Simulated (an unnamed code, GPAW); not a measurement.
# CuTe (model structure): what the settings do to the optical spectrum, part 2 of 2

Settings are changed, step by step, from a base run on CuTe (model structure). The cell was made here by substitution or stacking, whether or not such a phase is known. The cell is first relaxed with the unnamed code.

GPAW 26.7.0; DFT, LDA, plane-wave PAW (GPAW data sets), scalar-relativistic, RPA, optical limit.

So far. Step 6 (Carrier damping, 0.01 eV): The strongest peak hardly moves (5.715 to 5.715 eV). Step 7 (Broadening, 0.5 eV): The strongest peak goes from 5.71 to 5.63 eV.

## Step 8: Local-field cutoff, 20 eV

The size of the dielectric matrix is changed.

df.py reads:

```python
from gpaw.response.df import DielectricFunction

df = DielectricFunction('full.gpw', frequencies={'type': 'nonlinear', 'domega0': 0.03, 'omega2': 8},
                        ecut=20,
                        eta=0.15,
                        nbands=61,
                        truncation='2D',
                        rate=0.2,
                        txt='df.txt')
for direction in ['z']:
    df.get_polarizability(xc='RPA', direction=direction, filename=f'df_{direction}.csv')
```

Started as:

```console
OMP_NUM_THREADS=1 python df.py
```

The local-field cutoff is low, so local fields may not be converged.

The runs together. Table of Im polarisability per area by photon energy; read off at these points:

```
photon energy (eV)  base run (Å)  local-field cutoff, 20 eV (Å)
              1.00       0.00594                        0.00599
              1.50        0.0105                         0.0107
              2.00       0.00976                        0.00967
              2.50       0.00584                        0.00579
              3.00       0.00659                        0.00663
              3.50        0.0115                         0.0117
              4.00        0.0275                         0.0277
              4.50        0.0510                         0.0504
              5.00        0.0597                         0.0620
              5.50        0.0837                         0.0859
              6.00         0.101                          0.103
              6.50         0.225                          0.226
              7.00         0.151                          0.151
              7.50         0.124                          0.123
              8.00         0.118                          0.118
              8.50         0.112                          0.114
              9.00         0.132                          0.135
              9.50         0.160                          0.159
             10.00         0.158                          0.158
             10.50         0.197                          0.198
             11.00         0.242                          0.242
             11.50         0.257                          0.254
             12.00         0.296                          0.297
             12.50         0.343                          0.347
             13.00         0.395                          0.397
             13.50         0.437                          0.434
             14.00         0.470                          0.466
             14.50         0.525                          0.523
             15.00         0.582                          0.579
             15.50         0.632                          0.646
             16.00         0.740                          0.749
             16.50         0.759                          0.773
             17.00         0.916                          0.908
             17.17         0.928                          0.916
             17.50         0.887                          0.878
             18.00         0.853                          0.836
```

## Step 9: Fewer bands

The geometry of step 5 again, with the band count changed.

How many empty bands does the window need?

df.py reads:

```python
from gpaw.response.df import DielectricFunction

df = DielectricFunction('full.gpw', frequencies={'type': 'nonlinear', 'domega0': 0.03, 'omega2': 8},
                        ecut=50,
                        eta=0.15,
                        nbands=31,
                        truncation='2D',
                        rate=0.2,
                        txt='df.txt')
for direction in ['x']:
    df.get_polarizability(xc='RPA', direction=direction, filename=f'df_{direction}.csv')
```

Started as:

```console
OMP_NUM_THREADS=1 python df.py
```

The runs together. Absorbance of the free sheet against photon energy; read off at these points:

```
photon energy (eV)  base run (%)  fewer bands (%)
              1.00          6.01             6.00
              1.50          3.84             3.84
              2.00          2.63             2.63
              2.50          2.18             2.18
              3.00          2.31             2.31
              3.50          3.51             3.48
              4.00          7.56             7.49
              4.50          10.9             10.8
              5.00          12.0             12.0
              5.50          13.4                -
              5.71          14.4                -
              6.00          11.6                -
              6.50          8.91                -
              7.00          10.3                -
              7.50          8.69                -
              8.00          9.66                -
              8.21          9.68                -
              8.50          8.02                -
              9.00          7.29                -
              9.50          7.15                -
             10.00          6.92                -
             10.50          6.09                -
             11.00          6.14                -
             11.50          4.90                -
             12.00          5.07                -
             12.50          4.99                -
             13.00          4.87                -
             13.50          4.56                -
             14.00          4.50                -
             14.50          4.69                -
             15.00          4.15                -
             15.50          3.96                -
             16.00          3.51                -
             16.50          3.49                -
             17.00          3.38                -
             17.50          3.17                -
             18.00          3.39                -
```

The absorbance of the free sheet (base run) has its highest peak at 5.71 eV.

## Step 10: Outcome

- strongest absorbance peak: 5.71 eV
- peak absorbance: 14.4 %

**Reading.** In the base run the highest peak of the absorbance, the carriers’ rise at the lowest energies apart, is 14.4 % of normally incident light, at 5.71 eV (E ∥ x, up to 18 eV). The carriers' damping of 0.2 eV is typed, not computed; it shapes the response at the lowest energies. Spin-orbit coupling is left out although heavy atoms are present. The sum runs over mesh points, so small or evenly spaced maxima can still be ripples of the mesh. The curves end at 18 eV, about where the summed bands run out. GPAW gives the polarisability directly, with the Coulomb interaction cut off across the sheet. In this version of GPAW the matrix elements of the optical limit are incomplete, which can lower ε − 1 by up to a tenth where first-row anions or d states rule, and shift it by more in d metals. GPAW's carrier term has the form −ωp²/(ω + i·rate)², which damps like twice the rate and fails at low energy, so the curves leave the lowest energies out.

[Machine, clock and banner lines and Python warnings are left out of the logs.]

[Logs are printed without paths, hosts, clocks, repeated set-up lines and the standing remarks that a program may print on its own settings, such as how far it seeks lower states.]

[Hosts, paths, dates, database ids (printed as entryN), source tags and the programs' standing remarks are cut or masked in the printed files.]
